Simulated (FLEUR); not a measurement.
## Magnetic state of MgCo3C from several starts

Aim: find out whether MgCo3C carries moments, and which collinear order costs least.

Method: Wu-Cohen GGA; all-electron FLAPW, Dirac cores, scalar-relativistic bands, in FLEUR MaX-R8.1.

## (1) The starting structure

Symmetry: Pm-3m, No. 221, cubic system. The conventional cell has a = 3.762 Å, b = 3.762 Å, c = 3.762 Å, α = 90.00°, β = 90.00°, γ = 90.00°. Nearest to Mg lie 12 Co at 2.66 Å. Nearest to Co lie 2 C at 1.88 Å and 8 Co at 2.66 Å and 4 Mg at 2.66 Å. Nearest to C lie 6 Co at 1.88 Å. Farther neighbours are not listed.

Coordinates:

```xyz
5
Lattice="3.7624 0.0000 0.0000 0.0000 3.7624 0.0000 0.0000 0.0000 3.7624" Properties=species:S:1:pos:R:3 pbc="T T T"
Mg    0.0000    0.0000    0.0000
Co    0.0000    1.8812    1.8812
Co    1.8812    0.0000    1.8812
Co    1.8812    1.8812    0.0000
C     1.8812    1.8812    1.8812
```

The settings of this session are cheaper than careful work needs (see the inputs), so it shows what such settings give, not the properties of the crystal.

The cell comes from a database of computed structures and need not be the stable phase.

## (2) Start 1: ferro +++

The parallel start is the test of whether parallel moments hold.

inpgen writes inp.xml from crystal.txt; cutoffs, mixing, functional, smearing and local orbitals are then set in the file. The k list default-1 (kpts.xml, not shown) is a Γ-centred 8×8×8 mesh; where the ranks do not divide the number of points, some are split in two of half the weight.

The input, inp.xml:

```
<?xml version="1.0" encoding="UTF-8" standalone="no"?>
<fleurInput fleurInputVersion="0.39">
   <comment>
      MgCo3C
   </comment>
   <calculationSetup>
      <cutoffs Kmax="4.4" Gmax="13.2" GmaxXC="13.2" numbands="0"/>
      <scfLoop itmax="90" minDistance="0.00002" maxIterBroyd="15" imix="Anderson" alpha="0.05" precondParam="0.0" spinf="2.0" sdNocoIR="T"/>
      <coreElectrons ctail="T" frcor="F" kcrel="0" coretail_lmax="0"/>
      <xcFunctional name="wc" relativisticCorrections="F"/>
      <magnetism jspins="2"/>
      <soc l_soc="F" theta="0.0" phi="0.0" spav="F"/>
      <expertModes spex="0" secvar="F"/>
      <geometryOptimization l_f="F" forcealpha="1.0" forcemix="BFGS" epsdisp="0.00001" epsforce="0.00001"/>
      <ldaU l_linMix="F" mixParam="0.05" spinf="1.0"/>
   </calculationSetup>
   <cell>
      <bzIntegration valenceElectrons="65.0" mode="gauss" fermiSmearingEnergy="0.00918733">
         <kPointListSelection listName="default-1"/>
         <xi:include xmlns:xi="http://www.w3.org/2001/XInclude" href="kpts.xml"> </xi:include>
      </bzIntegration>
      <xi:include xmlns:xi="http://www.w3.org/2001/XInclude" href="sym.xml"> </xi:include>
      <bulkLattice scale="1.0">
         <bravaisMatrix>
            <row-1>    7.1098872219543692     0.0000000000000000     0.0000000000000000</row-1>
            <row-2>    0.0000000000000000     7.1098872219543692     0.0000000000000000</row-2>
            <row-3>    0.0000000000000000     0.0000000000000000     7.1098872219543692</row-3>
         </bravaisMatrix>
      </bulkLattice>
   </cell>
   <atomSpecies>
      <species name="Magnesium (Mg)" element="Mg" atomicNumber="12">
         <mtSphere radius="2.69" gridPoints="889" logIncrement="0.013"/>
         <atomicCutoffs lmax="10" lnonsphr="8"/>
         <electronConfig flipSpins="F">
            <coreConfig>(1s1/2)</coreConfig>
            <valenceConfig>(2s1/2) (2p1/2) (2p3/2) (3s1/2)</valenceConfig>
         </electronConfig>
         <energyParameters s="3" p="3" d="3" f="4"/>
         <lo type="SCLO" l="0" n="2" eDeriv="0"/>
         <lo type="SCLO" l="1" n="2" eDeriv="0"/>
      </species>
      <species name="Cobalt (Co2.001" element="Co" atomicNumber="27">
         <mtSphere radius="2.21" gridPoints="731" logIncrement="0.017"/>
         <atomicCutoffs lmax="8" lnonsphr="6"/>
         <electronConfig flipSpins="F">
            <coreConfig>(1s1/2) (2s1/2) (2p1/2) (2p3/2)</coreConfig>
            <valenceConfig>(3s1/2) (3p1/2) (3p3/2) (4s1/2) (3d3/2) (3d5/2)</valenceConfig>
            <stateOccupation state="(3d3/2)" spinUp="1.5005" spinDown="1.2995"/>
            <stateOccupation state="(3d5/2)" spinUp="3.0" spinDown="1.2"/>
         </electronConfig>
         <energyParameters s="4" p="4" d="3" f="4"/>
         <lo type="SCLO" l="0" n="3" eDeriv="0"/>
         <lo type="SCLO" l="1" n="3" eDeriv="0"/>
      </species>
      <species name="Carbon (C)" element="C" atomicNumber="6">
         <mtSphere radius="1.25" gridPoints="415" logIncrement="0.024"/>
         <atomicCutoffs lmax="6" lnonsphr="4"/>
         <electronConfig flipSpins="F">
            <coreConfig>(1s1/2)</coreConfig>
            <valenceConfig>(2s1/2) (2p1/2) (2p3/2)</valenceConfig>
            <stateOccupation state="(2p1/2)" spinUp="0.333333" spinDown="0.333333"/>
            <stateOccupation state="(2p3/2)" spinUp="0.666667" spinDown="0.666667"/>
         </electronConfig>
         <energyParameters s="2" p="2" d="3" f="4"/>
      </species>
   </atomSpecies>
   <atomGroups>
      <atomGroup species="Magnesium (Mg)">
         <relPos label="                   1">.0000000000 .0000000000 .0000000000</relPos>
         <force calculate="T" relaxXYZ="TTT"/>
      </atomGroup>
      <atomGroup species="Cobalt (Co2.001">
         <relPos label="                   2">.0000000000 1.000/2.000 1.000/2.000</relPos>
         <relPos label="                   3">1.000/2.000 .0000000000 1.000/2.000</relPos>
         <relPos label="                   4">1.000/2.000 1.000/2.000 .0000000000</relPos>
         <force calculate="T" relaxXYZ="TTT"/>
      </atomGroup>
      <atomGroup species="Carbon (C)">
         <relPos label="                   5">1.000/2.000 1.000/2.000 1.000/2.000</relPos>
         <force calculate="T" relaxXYZ="TTT"/>
      </atomGroup>
   </atomGroups>
   <output dos="F" band="F" slice="F">
      <bandDOS minEnergy="-.5*Htr" maxEnergy="0.5*Htr" sigma="0.015" storeEVData="T"/>
      <plotting iplot="0" polar="F">
         <plot TwoD="T" vec1="  1.0  0.0  0.0" vec2="  0.0  1.0  0.0" vec3="  0.0  0.0  1.0" zero="  0.0  0.0  0.0" file="plot"/>
      </plotting>
      <moessbauerParams electricFieldGradient="F" isomerShift="F" coreHyperfine="F" valenceHyperfine="F"/>
   </output>
</fleurInput>
```

The input, crystal.txt:

```
MgCo3C
&input film=F cartesian=F /
3.76239029000  0.00000000000  0.00000000000
0.00000000000  3.76239029000  0.00000000000
0.00000000000  0.00000000000  3.76239029000
1.8897261246
1.0 1.0 1.0

5
12 0.00000000000  0.00000000000  0.00000000000
27 0.00000000000  0.50000000000  0.50000000000 : 2.001
27 0.50000000000  0.00000000000  0.50000000000 : 2.001
27 0.50000000000  0.50000000000  0.00000000000 : 2.001
6 0.50000000000  0.50000000000  0.50000000000

&kpt div1=8 div2=8 div3=8 gamma=T /
```

On the command line:

```bash
$ OMP_NUM_THREADS=1 inpgen -f crystal.txt > inpgen.log  # inp.xml is then edited as shown
$ OMP_NUM_THREADS=1 mpirun -n 4 fleur_MPI > fleur.log
```

Log:

```text
Welcome to FLEUR        (www.flapw.de)
      MaX-Release 8.1          (www.max-centre.eu)

 ========== k-point set info ==========
 Selected k-point list: default-1
 k-point list type: mesh
 0 x 0 x 0
 Number of k points: 36

 ------------Calculation Setup---------------------------
 Number of MPI-tasks      :            4
 Number of PE/node        :            4
 Number of OMP-threads    :            1
 k-points in parallel     :            4
 pe's per k-point         :            1
 No of k-point loops      :            9
 Eigenvalue solver        :       lapack
 Number of basis functions:          582
 Approximate size of matrices (H+S) per k-point:         0.005 GB
 --------------------------------------------------------
Nuclear radius smaller than smallest radial mesh point for atom type 3 -- skipping its core isomer shift
 Iteration:     1   Distance:      19.49633525 me/bohr^3
Nuclear radius smaller than smallest radial mesh point for atom type 3 -- skipping its core isomer shift
 Iteration:     2   Distance:      16.50574972 me/bohr^3
Nuclear radius smaller than smallest radial mesh point for atom type 3 -- skipping its core isomer shift
 Iteration:     3   Distance:      17.01252488 me/bohr^3
Nuclear radius smaller than smallest radial mesh point for atom type 3 -- skipping its core isomer shift
 Iteration:     4   Distance:      17.15517250 me/bohr^3
Nuclear radius smaller than smallest radial mesh point for atom type 3 -- skipping its core isomer shift
 Iteration:     5   Distance:       8.37876781 me/bohr^3
Nuclear radius smaller than smallest radial mesh point for atom type 3 -- skipping its core isomer shift
 Iteration:     6   Distance:       8.68139579 me/bohr^3
Nuclear radius smaller than smallest radial mesh point for atom type 3 -- skipping its core isomer shift
 Iteration:     7   Distance:       8.47505430 me/bohr^3
Nuclear radius smaller than smallest radial mesh point for atom type 3 -- skipping its core isomer shift
 Iteration:     8   Distance:       7.15116955 me/bohr^3
Nuclear radius smaller than smallest radial mesh point for atom type 3 -- skipping its core isomer shift
 Iteration:     9   Distance:       5.75867088 me/bohr^3
Nuclear radius smaller than smallest radial mesh point for atom type 3 -- skipping its core isomer shift
 Iteration:    10   Distance:       3.93946376 me/bohr^3
Nuclear radius smaller than smallest radial mesh point for atom type 3 -- skipping its core isomer shift
[... 17 iterations left out ...]
 Iteration:    28   Distance:       0.00090705 me/bohr^3
Nuclear radius smaller than smallest radial mesh point for atom type 3 -- skipping its core isomer shift
 Iteration:    29   Distance:       0.00022994 me/bohr^3
Nuclear radius smaller than smallest radial mesh point for atom type 3 -- skipping its core isomer shift
 Iteration:    30   Distance:       0.00022630 me/bohr^3
Nuclear radius smaller than smallest radial mesh point for atom type 3 -- skipping its core isomer shift
 Iteration:    31   Distance:       0.00019335 me/bohr^3
Nuclear radius smaller than smallest radial mesh point for atom type 3 -- skipping its core isomer shift
 Iteration:    32   Distance:       0.00014606 me/bohr^3
Nuclear radius smaller than smallest radial mesh point for atom type 3 -- skipping its core isomer shift
 Iteration:    33   Distance:       0.00010189 me/bohr^3
Nuclear radius smaller than smallest radial mesh point for atom type 3 -- skipping its core isomer shift
 Iteration:    34   Distance:       0.00008043 me/bohr^3
Nuclear radius smaller than smallest radial mesh point for atom type 3 -- skipping its core isomer shift
 Iteration:    35   Distance:       0.00003004 me/bohr^3
Nuclear radius smaller than smallest radial mesh point for atom type 3 -- skipping its core isomer shift
 Iteration:    36   Distance:       0.00002170 me/bohr^3
Nuclear radius smaller than smallest radial mesh point for atom type 3 -- skipping its core isomer shift
 Iteration:    37   Distance:       0.00000943 me/bohr^3

 ********************************************************************
 Run finished successfully
 Stop message:
   all done
 ********************************************************************

--- out.xml (last complete iteration) ---
<iteration numberForCurrentRun="   37" overallNumber="   37">
         [... left out ...]
         <FermiEnergy value="0.3585665600" units="Htr"/>
         <valenceDensity>
            <mtCharges spin="1">
               <mtCharge atomType="1" total="4.7531002" s="1.2733007" p="3.3219186" d="0.1166079" f="0.0284773"/>
               <mtCharge atomType="2" total="8.1602000" s="1.1715304" p="3.1968864" d="3.7700835" f="0.0164033"/>
               <mtCharge atomType="3" total="0.8283183" s="0.2941733" p="0.5252375" d="0.0080792" f="0.0007282"/>
            </mtCharges>
            <mtCharges spin="2">
               <mtCharge atomType="1" total="4.7840265" s="1.2793543" p="3.3393663" d="0.1236045" f="0.0293131"/>
               <mtCharge atomType="2" total="7.8517274" s="1.1723730" p="3.2018399" d="3.4553733" f="0.0167184"/>
               <mtCharge atomType="3" total="0.8450131" s="0.2958658" p="0.5399802" d="0.0083556" f="0.0007196"/>
            </mtCharges>
            <spinDependentCharge spin="1" total="32.9106840" interstitial="2.8486654" mtSpheres="30.0620187"/>
            <spinDependentCharge spin="2" total="32.0893165" interstitial="2.9050946" mtSpheres="29.1842218"/>
            <totalCharge value="65.0000004752"/>
         </valenceDensity>
         [... left out ...]
         <allElectronCharges>
            <spinDependentCharge spin="1" total="49.9106840" interstitial="2.8488652" mtSpheres="47.0618188"/>
            <spinDependentCharge spin="2" total="49.0893165" interstitial="2.9052947" mtSpheres="46.1840218"/>
            <totalCharge value="99.0000004736"/>
         </allElectronCharges>
         <magneticMomentsInMTSpheres units="muBohr">
            <globalMagMoment atomType="1" vec="0.00000   0.00000  -0.03093"/>
            <localMagMoment atomType="1" vec="0.00000   0.00000  -0.03093"/>
            <globalMagMoment atomType="2" vec="0.00000   0.00000   0.30847"/>
            <localMagMoment atomType="2" vec="0.00000   0.00000   0.30847"/>
            <globalMagMoment atomType="3" vec="0.00000   0.00000  -0.01669"/>
            <localMagMoment atomType="3" vec="0.00000   0.00000  -0.01669"/>
         </magneticMomentsInMTSpheres>
         <moessbauerParams unitsHFF="kG" unitsIS="e/bohr^3" unitsEFG="Htr/bohr^2">
         </moessbauerParams>
         <totalEnergy value="    -4417.4173021869" units="Htr">
            <sumOfEigenvalues value="    -2525.9646844633">
               <coreElectrons value="-2471.7702518156"/>
               <valenceElectrons value="-54.1944326478"/>
            </sumOfEigenvalues>
            <densityCoulombPotentialIntegral value="-6744.8205832275"/>
            <densityEffectivePotentialIntegral value="-7005.1450194499"/>
            <chargeDenXCDenIntegral value="-199.5417311007"/>
            <FockExchangeEnergyValence value="0.0000000000"/>
            <FockExchangeEnergyCore value="0.0000000000"/>
            <atomTypeDependentContributions atomType="1">
               <electronNucleiInteractionDifferentMTs value="240.1271282311"/>
               <MadelungTerm value="-3.3243679223"/>
            </atomTypeDependentContributions>
            <atomTypeDependentContributions atomType="2">
               <electronNucleiInteractionDifferentMTs value="5004.9673689082"/>
               <MadelungTerm value="-30.5340489565"/>
            </atomTypeDependentContributions>
            <atomTypeDependentContributions atomType="3">
               <electronNucleiInteractionDifferentMTs value="40.6004884274"/>
               <MadelungTerm value="-5.0922120135"/>
            </atomTypeDependentContributions>
            <tkbTimesEntropy value="0.0000000000"/>
            <freeEnergy value="-4417.4173021869"/>
            <extrapolationTo0K value="-4417.4173021869"/>
         </totalEnergy>
         <densityConvergence units="me/bohr^3">
            <chargeDensity spin="1" distance="0.0000047670"/>
            <chargeDensity spin="2" distance="0.0000061458"/>
            <overallChargeDensity distance="0.0000056588"/>
            <spinDensity distance="0.0000094322"/>
         </densityConvergence>
      </iteration>
```

The job ended after 56 s (4 MPI ranks of AMD EPYC 9R45, shared host; peak memory 0.34 GiB; 3.7 min of CPU time).

Spin moment in the muffin-tin sphere by atom:

| atom | spin moment in the muffin-tin sphere (μB) |
| --- | --- |
| Mg1 | -0.031 |
| Co2 | 0.308 |
| Co3 | 0.308 |
| Co4 | 0.308 |
| C5 | -0.017 |

Numbers from this step:

| Item | Value |
| --- | --- |
| free energy | -120204.0484 eV |
| program's band gap on this mesh (in a metal only a level spacing) | 0 eV |
| magnetization | 0.8214 μB |
| final state | ferromagnetic |

After 37 cycles the largest moment stands at 0.308 μB.

(Continued in part 2 of 2.)

[Logs and program files are shortened in this print: banners, set-up blocks, solver, clock and traceback lines can be left out without a mark of their own.]

[Logs are printed without paths, hosts, clocks, repeated set-up lines and the standing remarks that a program may print on its own settings, such as how far it seeks lower states.]

[Hosts, paths, dates, database ids (printed as entryN), source tags and the programs' standing remarks are cut or masked in the printed files.]

[Where a cell is said to come from a database of computed structures, the database is the Materials Project.]
